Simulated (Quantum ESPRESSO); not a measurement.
# Bands by layer and vacuum level of the (001) face of hcp Be (8-atom slab), part 5 of 5

How far below the vacuum do the levels of the (001) face of hcp Be (8-atom slab) lie, and where along the normal do they sit?

Quantum ESPRESSO 7.5; DFT, PBEsol, plane waves, ultrasoft GBRV pseudopotentials, scalar-relativistic.

So far: Relaxation; Self-consistent run; Planar potential and vacuum level; Bands by layer; Before relaxation: self-consistent run; Before relaxation: planar potential.

## (8) Before relaxation: bands

The bands are solved at chosen points on the fixed potential, and their plane-wave coefficients give each state's share by layer.

The input, bands.in:

```
&control
  calculation = 'bands'
  prefix = 'pes'
  outdir = './tmp'
  pseudo_dir = './pp'
  verbosity = 'high'
/
&system
  ibrav = 0
  nat = 8
  ntyp = 1
  ecutwfc = 40.0
  ecutrho = 200.0
  occupations = 'smearing'
  nbnd = 24
  smearing = 'fd'
  degauss = 0.00367
/
&electrons
  conv_thr = 4.8e-08
  mixing_beta = 0.3
  electron_maxstep = 120
  mixing_mode = 'local-TF'
  diago_full_acc = .true.
/
ATOMIC_SPECIES
Be 9.0122 be_pbesol_v1.4.uspp.F.UPF
CELL_PARAMETERS angstrom
 2.285300000 0.000000000 0.000000000
 -1.142650000 1.979127855 0.000000000
 0.000000000 0.000000000 26.544700000
ATOMIC_POSITIONS crystal
Be 0.333333333 0.666666667 0.736293874
Be 0.666666667 0.333333333 0.668781339
Be 0.333333333 0.666666667 0.601268803
Be 0.666666667 0.333333333 0.533756268
Be 0.333333333 0.666666667 0.466243732
Be 0.666666667 0.333333333 0.398731197
Be 0.333333333 0.666666667 0.331218661
Be 0.666666667 0.333333333 0.263706126
K_POINTS crystal
48
 0.33333333 0.33333333 0.00000000 1
 0.31666667 0.31666667 0.00000000 1
 0.30000000 0.30000000 0.00000000 1
 0.28333333 0.28333333 0.00000000 1
 0.26666667 0.26666667 0.00000000 1
 0.25000000 0.25000000 0.00000000 1
 ! [... 40 more points ...]
 0.36666667 0.26666667 0.00000000 1
 0.35000000 0.30000000 0.00000000 1
```

Launch:

```console
OMP_NUM_THREADS=1 mpirun -n 4 pw.x -nk 4 -in bands.in > bands.out
```

What it wrote:

```text
[banner, memory and clock lines left out]
Program PWSCF v.7.5 starts

          URL

     Atomic positions and unit cell read from directory:
     ./tmp/pes.save/

     Message from routine setup:
     using ibrav=0 with symmetry is DISCOURAGED, use correct ibrav instead

     G-vector sticks info

     bravais-lattice index     =            0
     lattice parameter (alat)  =       4.3186  a.u.
     unit-cell volume          =     810.1986 (a.u.)^3
     number of atoms/cell      =            8
     number of atomic types    =            1
     number of electrons       =        32.00
     number of Kohn-Sham states=           24
     kinetic-energy cutoff     =      40.0000  Ry
     charge density cutoff     =     200.0000  Ry
     Exchange-correlation= SLA  PW   PSX  PSC
                           (   1   4  10   8   0   0   0)

     celldm(1)=   4.318591  celldm(2)=   0.000000  celldm(3)=   0.000000
     celldm(4)=   0.000000  celldm(5)=   0.000000  celldm(6)=   0.000000

     crystal axes: (cart. coord. in units of alat)
               a(1) = (   1.000000   0.000000   0.000000 )
               a(2) = (  -0.500000   0.866025   0.000000 )
               a(3) = (   0.000000   0.000000  11.615412 )

     reciprocal axes: (cart. coord. in units 2 pi/alat)
               b(1) = (  1.000000  0.577350 -0.000000 )
               b(2) = (  0.000000  1.154701  0.000000 )
               b(3) = (  0.000000 -0.000000  0.086093 )

     PseudoPot. # 1 for Be read from file:
     ./pp/be_pbesol_v1.4.uspp.F.UPF
     Pseudo is Ultrasoft, Zval =  4.0
     Generated by new atomic code, or converted to UPF format
     Using radial grid of  769 points,  6 beta functions with:
                l(1) =   0
                l(2) =   0
                l(3) =   0
                l(4) =   1
                l(5) =   1
                l(6) =   2
     Q(r) pseudized with 10 coefficients,  rinner =    1.000   1.000   1.000
                                                       1.000   1.000

     atomic species   valence    mass     pseudopotential
     Be                4.00     9.01220     Be( 1.00)

     12 Sym. Ops., with inversion, found

                                    s                        frac. trans.

      isym =  1     identity

 cryst.   s( 1) = (     1          0          0      )
                  (     0          1          0      )
                  (     0          0          1      )

 cart.    s( 1) = (  1.0000000  0.0000000  0.0000000 )
                  (  0.0000000  1.0000000  0.0000000 )
                  (  0.0000000  0.0000000  1.0000000 )

      isym =  2     180 deg rotation - cart. axis [1,0,0]

 cryst.   s( 2) = (     1          0          0      )
                  (    -1         -1          0      )
                  (     0          0         -1      )

 cart.    s( 2) = (  1.0000000 -0.0000000  0.0000000 )
                  (  0.0000000 -1.0000000  0.0000000 )
                  (  0.0000000  0.0000000 -1.0000000 )

      isym =  3     120 deg rotation - cryst. axis [0,0,1]

 cryst.   s( 3) = (     0          1          0      )
                  (    -1         -1          0      )
                  (     0          0          1      )

 cart.    s( 3) = ( -0.5000000 -0.8660254  0.0000000 )
                  (  0.8660254 -0.5000000  0.0000000 )
                  (  0.0000000  0.0000000  1.0000000 )

      isym =  4     120 deg rotation - cryst. axis [0,0,-1]

 cryst.   s( 4) = (    -1         -1          0      )
                  (     1          0          0      )
                  (     0          0          1      )

 cart.    s( 4) = ( -0.5000000  0.8660254  0.0000000 )
                  ( -0.8660254 -0.5000000  0.0000000 )
                  (  0.0000000  0.0000000  1.0000000 )

      isym =  5     180 deg rotation - cryst. axis [0,1,0]

 cryst.   s( 5) = (    -1         -1          0      )
[...]
cart.    s( 5) = ( -0.5000000 -0.8660254  0.0000000 )
[...]
isym =  6     180 deg rotation - cryst. axis [1,1,0]

 cryst.   s( 6) = (     0          1          0      )
[...]
cart.    s( 6) = ( -0.5000000  0.8660254  0.0000000 )
[...]
isym =  7     inversion

 cryst.   s( 7) = (    -1          0          0      )
[...]
cart.    s( 7) = ( -1.0000000 -0.0000000  0.0000000 )
[...]
isym =  8     inv. 180 deg rotation - cart. axis [1,0,0]

 cryst.   s( 8) = (    -1          0          0      )
[...]
cart.    s( 8) = ( -1.0000000  0.0000000  0.0000000 )
[...]
isym =  9     inv. 120 deg rotation - cryst. axis [0,0,1]

 cryst.   s( 9) = (     0         -1          0      )
[...]
cart.    s( 9) = (  0.5000000  0.8660254  0.0000000 )
[...]
isym = 10     inv. 120 deg rotation - cryst. axis [0,0,-1]

 cryst.   s(10) = (     1          1          0      )
[...]
cart.    s(10) = (  0.5000000 -0.8660254  0.0000000 )
[...]
isym = 11     inv. 180 deg rotation - cryst. axis [0,1,0]

 cryst.   s(11) = (     1          1          0      )
                  (     0         -1          0      )
                  (     0          0          1      )

 cart.    s(11) = (  0.5000000  0.8660254  0.0000000 )
                  (  0.8660254 -0.5000000  0.0000000 )
                  (  0.0000000  0.0000000  1.0000000 )

      isym = 12     inv. 180 deg rotation - cryst. axis [1,1,0]

 cryst.   s(12) = (     0         -1          0      )
                  (    -1          0          0      )
                  (     0          0          1      )

 cart.    s(12) = (  0.5000000 -0.8660254  0.0000000 )
                  ( -0.8660254 -0.5000000  0.0000000 )
                  (  0.0000000  0.0000000  1.0000000 )

   Cartesian axes

     site n.     atom                  positions (alat units)
         1        Be     tau(   1) = (  -0.0000000   0.5773503   8.5523564  )
         2        Be     tau(   2) = (   0.5000000   0.2886751   7.7681705  )
         3        Be     tau(   3) = (  -0.0000000   0.5773503   6.9839846  )
         4        Be     tau(   4) = (   0.5000000   0.2886751   6.1997987  )
         5        Be     tau(   5) = (  -0.0000000   0.5773503   5.4156128  )
         6        Be     tau(   6) = (   0.5000000   0.2886751   4.6314269  )
         7        Be     tau(   7) = (  -0.0000000   0.5773503   3.8472411  )
         8        Be     tau(   8) = (   0.5000000   0.2886751   3.0630552  )

   Crystallographic axes

     site n.     atom                  positions (cryst. coord.)
[...]
6        Be     tau(   6) = (  0.6666667  0.3333333  0.3987312  )
         7        Be     tau(   7) = (  0.3333333  0.6666667  0.3312187  )
         8        Be     tau(   8) = (  0.6666667  0.3333333  0.2637061  )

     number of k points=    48  Fermi-Dirac smearing, width (Ry)=  0.0037
                       cart. coord. in units 2pi/alat
        k(    1) = (   0.3333333   0.5773503   0.0000000), wk =   0.0416667
        k(    2) = (   0.3166667   0.5484828   0.0000000), wk =   0.0416667
        k(    3) = (   0.3000000   0.5196152   0.0000000), wk =   0.0416667
        k(    4) = (   0.2833333   0.4907477   0.0000000), wk =   0.0416667
        k(    5) = (   0.2666667   0.4618802   0.0000000), wk =   0.0416667
        k(    6) = (   0.2500000   0.4330127   0.0000000), wk =   0.0416667
        k(    7) = (   0.2333333   0.4041452   0.0000000), wk =   0.0416667
        k(    8) = (   0.2166667   0.3752777   0.0000000), wk =   0.0416667
        k(    9) = (   0.2000000   0.3464102   0.0000000), wk =   0.0416667
        k(   10) = (   0.1833333   0.3175426   0.0000000), wk =   0.0416667
        k(   11) = (   0.1666667   0.2886751   0.0000000), wk =   0.0416667
        k(   12) = (   0.1500000   0.2598076   0.0000000), wk =   0.0416667
        k(   13) = (   0.1333333   0.2309401   0.0000000), wk =   0.0416667
        k(   14) = (   0.1166667   0.2020726   0.0000000), wk =   0.0416667
        k(   15) = (   0.1000000   0.1732051   0.0000000), wk =   0.0416667
        k(   16) = (   0.0833333   0.1443376   0.0000000), wk =   0.0416667
[...]
cryst. coord.
[...]
k(   41) = (   0.4666667   0.0666667   0.0000000), wk =   0.0416667
        k(   42) = (   0.4500000   0.1000000   0.0000000), wk =   0.0416667
        k(   43) = (   0.4333333   0.1333333   0.0000000), wk =   0.0416667
        k(   44) = (   0.4166667   0.1666667   0.0000000), wk =   0.0416667
        k(   45) = (   0.4000000   0.2000000   0.0000000), wk =   0.0416667
        k(   46) = (   0.3833333   0.2333333   0.0000000), wk =   0.0416667
        k(   47) = (   0.3666667   0.2666667   0.0000000), wk =   0.0416667
        k(   48) = (   0.3500000   0.3000000   0.0000000), wk =   0.0416667

     Dense  grid:    38745 G-vectors     FFT dimensions: (  20,  20, 225)

     Smooth grid:    27639 G-vectors     FFT dimensions: (  18,  18, 216)

     Dynamical RAM for                 wfc:       1.27 MB

     Dynamical RAM for     wfc (w. buffer):       1.27 MB

     Dynamical RAM for           str. fact:       0.59 MB

     Dynamical RAM for           local pot:       0.00 MB

     Dynamical RAM for          nlocal pot:       5.91 MB

     Dynamical RAM for                qrad:       1.14 MB

     Dynamical RAM for          rho,v,vnew:       3.83 MB

     Dynamical RAM for           G-vectors:       2.43 MB

     Dynamical RAM for          h,s,v(r/c):       0.11 MB

     Dynamical RAM for          <psi|beta>:       0.04 MB

     Dynamical RAM for                 psi:       2.53 MB

     Dynamical RAM for                hpsi:       2.53 MB

     Dynamical RAM for                spsi:       2.53 MB

     Dynamical RAM for      wfcinit/wfcrot:       2.55 MB

     Dynamical RAM for           addusdens:      19.36 MB

     The potential is recalculated from file :
     ./tmp/pes.save/charge-density

     negative rho (up, down):  5.307E-05 0.000E+00
     Starting wfcs are   40 randomized atomic wfcs

     Band Structure Calculation
     Davidson diagonalization with overlap

     Computing kpt #:     1  of    12 on this pool

     Computing kpt #:     2  of    12 on this pool
     c_bands:  1 eigenvalues not converged

     Computing kpt #:     3  of    12 on this pool

     Computing kpt #:     4  of    12 on this pool

     Computing kpt #:     5  of    12 on this pool

     Computing kpt #:     6  of    12 on this pool

     Computing kpt #:     7  of    12 on this pool

     Computing kpt #:     8  of    12 on this pool

     Computing kpt #:     9  of    12 on this pool

     Computing kpt #:    10  of    12 on this pool

     Computing kpt #:    11  of    12 on this pool

     Computing kpt #:    12  of    12 on this pool

     ethr =  1.50E-10,  avg # of iterations = 42.3

     End of band structure calculation

          k = 0.3333 0.5774 0.0000 (  3432 PWs)   bands (ev):

   -96.9356 -96.9356 -96.7945 -96.7945 -96.4942 -96.4942 -96.4302 -96.4302
    -0.1272   0.5326   0.9737   0.9737   1.1236   1.1236   1.3563   1.4137
     1.4137   2.4058   2.7045   2.7045   3.7087   5.2349   6.8969   8.2621

          k = 0.3167 0.5485 0.0000 (  3418 PWs)   bands (ev):

   -96.9360 -96.9351 -96.7945 -96.7944 -96.4942 -96.4942 -96.4302 -96.4301
    -0.5320   0.0125   0.5431   0.9433   1.2138   1.2801   1.3890   1.6032
     1.9024   2.3273   2.6780   3.0310   3.9192   5.2813   6.8302   8.1264

          k = 0.3000 0.5196 0.0000 (  3436 PWs)   bands (ev):

   -96.9367 -96.9349 -96.7947 -96.7947 -96.4944 -96.4944 -96.4304 -96.4304
    -1.2930  -0.7743  -0.1956   0.4332   1.0591   1.5494   1.7841   2.1554
     2.2581   2.4171   2.9033   3.5787   4.4196   5.4791   6.6248   7.7674

          k = 0.2833 0.4907 0.0000 (  3454 PWs)   bands (ev):

   -96.9375 -96.9349 -96.7951 -96.7950 -96.4948 -96.4948 -96.4307 -96.4307
    -2.0853  -1.5620  -0.9507  -0.2260   0.5998   1.4322   2.2897   2.4693
     2.4858   2.9618   3.5381   4.2429   5.0457   5.8577   6.3425   7.3805

          k = 0.2667 0.4619 0.0000 (  3468 PWs)   bands (ev):

   -96.9384 -96.9350 -96.7956 -96.7955 -96.4953 -96.4953 -96.4312 -96.4312
    -2.8530  -2.3210  -1.6867  -0.9086   0.0270   1.0702   2.1596   2.6666
     3.2504   3.7350   4.3075   4.9890   5.6152   6.1166   6.3592   7.0375

          k = 0.2500 0.4330 0.0000 (  3474 PWs)   bands (ev):

   -96.9395 -96.9352 -96.7962 -96.7962 -96.4960 -96.4959 -96.4318 -96.4318
[...]
k = 0.2333 0.4041 0.0000 (  3474 PWs)   bands (ev):

[...]
k = 0.2167 0.3753 0.0000 (  3480 PWs)   bands (ev):

[...]
k = 0.2000 0.3464 0.0000 (  3476 PWs)   bands (ev):

[...]
k = 0.1833 0.3175 0.0000 (  3466 PWs)   bands (ev):

[...]
k = 0.1667 0.2887 0.0000 (  3463 PWs)   bands (ev):

[...]
k = 0.1500 0.2598 0.0000 (  3445 PWs)   bands (ev):

[...]
k = 0.1333 0.2309 0.0000 (  3449 PWs)   bands (ev):

[...]
k = 0.1167 0.2021 0.0000 (  3483 PWs)   bands (ev):

[...]
k = 0.1000 0.1732 0.0000 (  3495 PWs)   bands (ev):

[...]
k = 0.0833 0.1443 0.0000 (  3513 PWs)   bands (ev):

[...]
k = 0.4667 0.3464 0.0000 (  3444 PWs)   bands (ev):

[...]
k = 0.4500 0.3753 0.0000 (  3448 PWs)   bands (ev):

[...]
k = 0.4333 0.4041 0.0000 (  3454 PWs)   bands (ev):

[...]
k = 0.4167 0.4330 0.0000 (  3452 PWs)   bands (ev):

[...]
k = 0.4000 0.4619 0.0000 (  3460 PWs)   bands (ev):

[...]
k = 0.3833 0.4907 0.0000 (  3446 PWs)   bands (ev):

[...]
-1.2483  -0.7374  -0.2238   0.0510   0.2369   0.2687   1.3030   1.3099
     3.3018   3.3406   3.8521   4.2635   4.5690   5.2726   6.6281   7.4649

          k = 0.3667 0.5196 0.0000 (  3436 PWs)   bands (ev):

   -96.9366 -96.9350 -96.7947 -96.7946 -96.4944 -96.4944 -96.4304 -96.4303
    -0.8300  -0.2983   0.2174   0.3752   0.5954   0.6103   1.6159   1.6268
     2.5914   2.7345   3.2611   3.6639   4.1733   5.2656   6.7494   7.7496

          k = 0.3500 0.5485 0.0000 (  3430 PWs)   bands (ev):

   -96.9360 -96.9352 -96.7945 -96.7945 -96.4942 -96.4942 -96.4302 -96.4302
    -0.3976   0.1779   0.6885   0.7046   0.9335   0.9791   1.7277   1.7325
     1.7606   2.2688   2.7901   3.0843   3.8688   5.2509   6.8509   8.1078

     XML data file, pseudopotentials, collected wavefunctions

                                        0.00s GPU  (     700 calls)
```

Elapsed: 41 s, on 4 MPI ranks of Intel Xeon at 2.50GHz (Skylake/Cascade Lake), shared host.

A(k,E), total over k along the path and E. Zero: Fermi level.

Values in eV⁻¹, 12 rows by 16 columns, each cell a mean:
```
1.13 1.47 0.52 0.08 0.12 0.43 0.72 0.60 0.22 0.11 0.35 1.61 2.04 2.03 2.24 1.38
1.74 1.52 0.80 0.31 0.04 0.04 0.05 0.04 0.04 0.06 0.60 0.24 0.22 0.23 0.86 2.01
2.83 1.73 0.66 0.86 0.06 0.03 0.03 0.03 0.04 0.32 0.91 0.17 0.10 0.10 0.21 2.09
4.25 0.93 0.54 0.95 0.52 0.05 0.04 0.04 0.12 1.17 0.64 0.63 0.13 0.17 1.21 3.75
2.18 0.97 0.68 0.23 1.37 0.40 0.11 0.16 1.15 0.71 0.49 1.50 1.20 1.70 1.97 3.37
1.51 1.07 0.68 0.60 0.32 1.63 1.61 1.74 0.91 0.22 0.66 1.08 1.68 1.87 3.08 1.52
0.69 1.25 0.80 0.68 0.32 0.19 0.49 0.31 0.13 0.67 0.71 1.00 2.73 2.80 1.87 0.43
0.14 1.42 0.94 0.68 0.75 0.24 0.11 0.13 0.64 0.62 0.79 1.16 1.88 1.86 0.78 0.08
0.05 0.98 0.98 0.77 0.66 0.88 0.88 0.94 0.61 0.77 0.90 1.28 1.27 0.61 0.10 0.04
0.03 0.47 1.25 0.91 0.72 0.69 0.37 0.46 0.88 0.75 0.99 1.43 0.20 0.08 0.04 0.03
0.02 0.09 1.36 1.03 0.85 0.60 0.95 0.81 0.66 0.89 1.20 0.76 0.05 0.04 0.03 0.02
0.01 0.03 0.66 1.19 0.82 0.91 0.89 0.94 0.79 1.00 1.36 0.19 0.03 0.02 0.02 0.01
```
Columns: k along the path (Å⁻¹) from 0 to 4.34; rows upwards: E (eV) from -7.7 to 2.44.

Peaks of A(k,E) at the labelled points: for each region the eleven nearest the zero at most, each over 6 % of that point's highest, and the highest may be left out; weight and spread sum the levels within three half widths or 0.3 eV, so near peaks share levels. Peaks of the spectral function, the first 40 of 53 rows:

| point | weight on | E (eV) | A (1/eV) | weight near the peak | rms spread of levels (eV) |
| --- | --- | --- | --- | --- | --- |
| K | total | -2 | 2.449 | 1 | 0 |
| K | total | -1.32 | 3.173 | 3 | 0.208 |
| K | total | -0.78 | 8.204 | 7 | 0.181 |
| K | total | -0.5 | 7.897 | 7 | 0.181 |
| K | total | 0.56 | 3.332 | 3 | 0.141 |
| K | total | 0.82 | 4.897 | 3 | 0.141 |
| K | total | 1.84 | 2.322 | 1 | 0 |
| K | top | -1.98 | 0.193 | 0.063 | 0 |
| K | top | -1.34 | 0.593 | 0.234 | 0.068 |
| K | top | -0.48 | 2.586 | 1.301 | 0.079 |
| K | top | 0.82 | 2.29 | 1.285 | 0.124 |
| K | top | 1.84 | 0.586 | 0.242 | 0 |
| K | middle | -2 | 1.737 | 0.746 | 0 |
| K | middle | -0.88 | 5.627 | 3.356 | 0.115 |
| K | middle | 0.54 | 0.922 | 0.384 | 0.009 |
| K | middle | 1.84 | 0.725 | 0.321 | 0 |
| Γ | total | -7.62 | 2.154 | 1 | 0 |
| Γ | total | -6.34 | 2.185 | 1 | 0 |
| Γ | total | -5.02 | 2.17 | 1 | 0 |
| Γ | total | -2.54 | 3.019 | 2 | 0.098 |
| Γ | total | -2.42 | 3.02 | 2 | 0.098 |
| Γ | total | 2.4 | 2.125 | 1 | 0 |
| Γ | top | -7.62 | 0.547 | 0.254 | 0 |
| Γ | top | -6.34 | 0.568 | 0.261 | 0 |
| Γ | top | -5.02 | 0.384 | 0.174 | 0 |
| Γ | top | -2.54 | 1.322 | 0.873 | 0.098 |
| Γ | top | -2.42 | 1.307 | 0.873 | 0.098 |
| Γ | top | 2.4 | 0.372 | 0.175 | 0 |
| Γ | middle | -7.62 | 0.644 | 0.299 | 0 |
| Γ | middle | -6.34 | 0.594 | 0.268 | 0 |
| Γ | middle | -5.02 | 1.238 | 0.579 | 0 |
| Γ | middle | -2.4 | 0.191 | 0.112 | 0.094 |
| Γ | middle | 2.4 | 1.124 | 0.53 | 0 |
| M | total | -4.54 | 2.428 | 1 | 0 |
| M | total | -4.08 | 2.622 | 1 | 0 |
| M | total | -3.58 | 2.751 | 1 | 0 |
| M | total | -3.08 | 3.42 | 3 | 0.137 |
| M | total | -2.84 | 4.911 | 3 | 0.137 |
| M | total | -1.82 | 4.401 | 2 | 0 |
| M | total | 2.08 | 4.393 | 2 | 0.01 |

Levels are drawn here with a half width of 0.15 eV, so heights of A(k,E) don't compare between steps with other widths.

## (9) Outcome

| Quantity | Value |
| --- | --- |
| work function | 5.43 eV |
| states held at the top | -0.46 eV at K (43 % on each face); 0.86 eV at K (50 % on each face); -1.80 eV at M (48 % on each face); -2.59 eV at Γ (44 % on each face) |

The Fermi level of the (001) face of hcp Be (8-atom slab) lies 5.43 eV below the vacuum. 4 levels of weight over 0.3 between −3.0 and 2.5 eV at the labelled points keep to the outer layers (over 36 % in the top region, under 6 % in the middle), as surface states do (in so thin a slab a quantum-well level with a node in the middle can look the same); of these the nearest to the zero is at -0.46 eV (K). Runs of this task that aren't shown: a run on the same cell and settings as one shown (Quantum ESPRESSO). Small or evenly spaced maxima in the DOS and spectra can be ripples of the k-mesh or the slab's few quantum-well levels. The slab's own atoms span 12.6 Å, so bulk bands appear as a few quantum-well levels, and states of the two faces can mix.

[Logs are printed without paths, hosts, clocks, repeated set-up lines and the standing remarks that a program may print on its own settings, such as how far it seeks lower states.]

[Hosts, paths, dates, database ids (printed as entryN), source tags and the programs' standing remarks are cut or masked in the printed files.]

[Maps of the electrostatic potential energy from the unnamed code leave out the sawtooth potential of an applied field or a dipole correction, so their vacuum need not be flat; work functions include it.]
